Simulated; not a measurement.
# GdMg2: parallel and opposed starts

Does GdMg2 prefer parallel or opposed moments?

Method: PBEsol with U = 6 eV on Gd f; plane-wave spin-polarised DFT, collinear, default PAW files, self-consistent single point.

Report form: the programs' logs are mostly left out.

## Step 1: The starting structure

The structure is cubic, space group Fd-3m (No. 227). Conventional cell: a = 8.550 Å, b = 8.550 Å, c = 8.550 Å, α = 90.00°, β = 90.00°, γ = 90.00°. Gd has 12 Mg at 3.54 Å and 4 Gd at 3.70 Å nearest. Nearest to Mg lie 6 Mg at 3.02 Å and 6 Gd at 3.54 Å. Farther neighbours are not listed.

## Step 2: Order 1, typed as ferro ++

The density is converged from the given moments; the state reached depends on that start.

All moments start parallel, the simplest order.

Input file input.yaml:

```yaml
crystal:
  lattice:
    - [0.0, 4.275, 4.275]
    - [4.275, 0.0, 4.275]
    - [4.275, 4.275, 0.0]
  atoms:
    - { symbol: Gd, position: [0.0, 0.0, 0.0], spin: 7.0 }
    - { symbol: Gd, position: [0.25, 0.25, 0.25], spin: 7.0 }
    - { symbol: Mg, position: [0.625, 0.625, 0.625] }
    - { symbol: Mg, position: [0.125, 0.625, 0.625] }
    - { symbol: Mg, position: [0.625, 0.625, 0.125] }
    - { symbol: Mg, position: [0.625, 0.125, 0.625] }
magnetization:
  spin_polarized: true
kpoints:
  mp_grid: { grid: [8, 8, 8] }
hamiltonian:
  xc: pbesol
  hubbard:
    sites: [{ species: Gd, l: f, u_eff: 6.0 }]
    projectors: ortho-atomic
scf:
  occupations: { method: fermi_dirac, width: 0.1 }
  lower_state_search: "off"
checkpoint:
  write: ground.run
  compress: false
  write_wavefunctions: false
  write_every: 100000
```

On the command line:

```console
dft run input.yaml --threads 4 --pin off --max-ram 8192MiB --backend cpu --events-out ev --progress --plain --runs-dir out
```

The job ended after 10 s (4 threads of Arm Neoverse V1, shared host; peak memory 0.79 GiB).

Site moment by atom:

```
atom  site moment (μB)
 Gd1              7.53
 Gd2              7.53
 Mg3              0.03
 Mg4              0.03
 Mg5              0.03
 Mg6              0.03
```

The run ends ferromagnetic, with moments up to 7.53 μB.

## Step 3: Start 2: antiferro +−

Now an order with opposed moments, at the same cutoff and smearing.

Edit input.yaml of step 2 so:

```diff
@@ -7,3 +7,3 @@
     - { symbol: Gd, position: [0.0, 0.0, 0.0], spin: 7.0 }
-    - { symbol: Gd, position: [0.25, 0.25, 0.25], spin: 7.0 }
+    - { symbol: Gd, position: [0.25, 0.25, 0.25], spin: -7.0 }
     - { symbol: Mg, position: [0.625, 0.625, 0.625] }
```

Run time: 15 s. Hardware: 4 threads; peak memory 0.77 GiB.

Site moment by atom:

| atom | site moment (μB) |
| --- | --- |
| Gd1 | 7.28 |
| Gd2 | -7.28 |
| Mg3 | 0.00 |
| Mg4 | 0.00 |
| Mg5 | 0.00 |
| Mg6 | 0.00 |

The run ends antiferromagnetic, with moments up to 7.28 μB, 21.4 meV an atom above the first run in free energy.

## Step 4: Start 3: antiferro q=(0,0,1/2) +−+−

Wavevectors q are in fractions of the reciprocal vectors of the first cell as typed.

The cell is doubled to 12 atoms to hold this order.

input.yaml, the sections that differ from step 3:

```yaml
crystal:
  lattice:
    - [0.0, 4.275, 4.275]
    - [4.275, 0.0, 4.275]
    - [8.55, 8.55, 0.0]
  atoms:
    - { symbol: Gd, position: [0.0, 0.0, 0.0], spin: 7.0 }
    - { symbol: Gd, position: [0.0, 0.0, 0.5], spin: -7.0 }
    - { symbol: Gd, position: [0.25, 0.25, 0.125], spin: 7.0 }
    - { symbol: Gd, position: [0.25, 0.25, 0.625], spin: -7.0 }
    - { symbol: Mg, position: [0.625, 0.625, 0.3125] }
    - { symbol: Mg, position: [0.625, 0.625, 0.8125] }
    - { symbol: Mg, position: [0.125, 0.625, 0.3125] }
    - { symbol: Mg, position: [0.125, 0.625, 0.8125] }
    - { symbol: Mg, position: [0.625, 0.625, 0.0625] }
    - { symbol: Mg, position: [0.625, 0.625, 0.5625] }
    - { symbol: Mg, position: [0.625, 0.125, 0.3125] }
    - { symbol: Mg, position: [0.625, 0.125, 0.8125] }
kpoints:
  mp_grid: { grid: [8, 8, 4] }
# magnetization, hamiltonian, scf, checkpoint: as in step 3
```

Run time: 53 s. Hardware: 4 threads; peak memory 2.4 GiB.

Site moment by atom:

```
atom  site moment (μB)
 Gd1              7.48
 Gd2             -7.48
 Gd3              7.48
 Gd4             -7.48
 Mg5              0.00
 Mg6              0.00
 Mg7              0.00
 Mg8              0.00
 Mg9              0.01
Mg10             -0.01
Mg11              0.00
Mg12              0.00
```

The run ends antiferromagnetic, with moments up to 7.48 μB, 3.13 meV an atom above the first run in free energy.

## Step 5: Start 4: antiferro q=(0,1/2,1/2) +−+−

This order needs a doubled cell of 12 atoms.

This run holds the same structure in another cell (b 6.046 → 12.092 Å, c 12.092 → 10.472 Å, α 60.0 → 30.0°, β 60.0 → 54.7°).

input.yaml, the sections that differ from step 4:

```yaml
crystal:
  lattice:
    - [0.0, 4.275, 4.275]
    - [8.55, 0.0, 8.55]
    - [8.55, 4.275, 4.275]
  atoms:
    - { symbol: Gd, position: [0.0, 0.0, 0.0], spin: 7.0 }
    - { symbol: Gd, position: [0.0, 0.5, 0.0], spin: -7.0 }
    - { symbol: Gd, position: [0.25, 0.0, 0.25], spin: 7.0 }
    - { symbol: Gd, position: [0.25, 0.5, 0.25], spin: -7.0 }
    - { symbol: Mg, position: [0.625, 0.0, 0.625] }
    - { symbol: Mg, position: [0.625, 0.5, 0.625] }
    - { symbol: Mg, position: [0.125, 0.0, 0.625] }
    - { symbol: Mg, position: [0.125, 0.5, 0.625] }
    - { symbol: Mg, position: [0.625, 0.25, 0.125] }
    - { symbol: Mg, position: [0.625, 0.75, 0.125] }
    - { symbol: Mg, position: [0.625, 0.75, 0.625] }
    - { symbol: Mg, position: [0.625, 0.25, 0.625] }
kpoints:
  mp_grid: { grid: [8, 4, 8] }
# magnetization, hamiltonian, scf, checkpoint: as in step 4
```

Elapsed: 2.2 min, on 4 threads; peak memory 3.5 GiB; 7.7 min of CPU time.

The run ends antiferromagnetic, with moments up to 7.41 μB, 8.88 meV an atom above the first run in free energy.

## Step 6: Energies of the orders

Lowest of the starts tried; no proof of the ground state. Ranking, by row:

```
                 typed order        final state  order kept  energy over the lowest (meV an atom)  energy (meV a magnetic atom)  largest moment (μB)  net moment (μB a cell)  atoms
                    ferro ++      ferromagnetic         yes                                     0                             0                7.527                   16.19      6
  antiferro q=(0,0,1/2) +-+-  antiferromagnetic         yes                                 3.126                         9.378                7.481                       0     12
antiferro q=(0,1/2,1/2) +-+-  antiferromagnetic         yes                                 8.876                         26.63                7.414                       0     12
                antiferro +-  antiferromagnetic         yes                                 21.37                         64.12                7.284                       0      6
```

## Step 7: Do the couplings give these energies?

Couplings from a run on the lowest state (constrained moments), the nearest shells, then any above a tenth of the largest J:

```
 pair  distance (Å)  mean J (meV)  range within the shell (meV)
Gd–Gd          3.70          7.49                             0
Gd–Gd          6.05        -0.162                             0
Gd–Gd          7.09       0.00504                             0
Gd–Gd          8.55         0.389                             0
Gd–Gd          9.32         0.345                             0
```

With E = −Σ J e·e over ordered pairs, summed pair by pair out to 10.47 Å, the orders cost (meV a magnetic atom):

```csv
typed order,self-consistent,from the couplings
ferro ++,0.0,0.0
"antiferro q=(0,0,1/2) +-+-",9.4,18.3
"antiferro q=(0,1/2,1/2) +-+-",26.6,29.5
antiferro +-,64.1,68.3
```

## Step 8: What came out

| Item | Value |
| --- | --- |
| lowest state found | ferromagnetic (typed ferro ++) |
| largest site moment in that state | 7.53 μB |
| net moment a cell in that state | 16.2 μB |
| next state | antiferromagnetic, 9.38 meV a magnetic atom higher |

What this shows: Of the runs that finished, the ferromagnetic state from the start «ferro ++» lies lowest, with moments up to 7.53 μB, 9.4 meV a magnetic atom below the next, an antiferromagnetic state. The moments on Gd change by no more than 4 % between the orders, so they keep their size. The couplings rank the orders as the self-consistent runs do; the largest miss is 8.92 meV, on an order at 9.38 meV. These are free energies at a smearing of 0.1 eV; extrapolated to zero width the step to the next state is 4.85 meV a magnetic atom.

To bear in mind: Only free energies at a smearing of 0.1 eV are compared; with states at the Fermi level the differences shift at zero width. Only 4 distinct collinear end states were compared; further patterns, canted and longer-period orders are not in the ranking. The cell is a database entry; whether it is the phase that this substance takes at low temperature was not checked, so the results belong to this structure alone. The program's own search for lower states was off in the run that this rests on. The 4f shell is half filled, so it carries no orbital moment to first order.

[Logs and program files are shortened in this print: banners, set-up blocks, solver, clock and traceback lines can be left out without a mark of their own.]

[Logs are printed without paths, hosts, clocks, repeated set-up lines and the standing remarks that a program may print on its own settings, such as how far it seeks lower states.]

[Hosts, paths, dates, database ids (printed as entryN), source tags and the programs' standing remarks are cut or masked in the printed files.]

[Where a cell is said to come from a database of computed structures, the database is the Materials Project.]
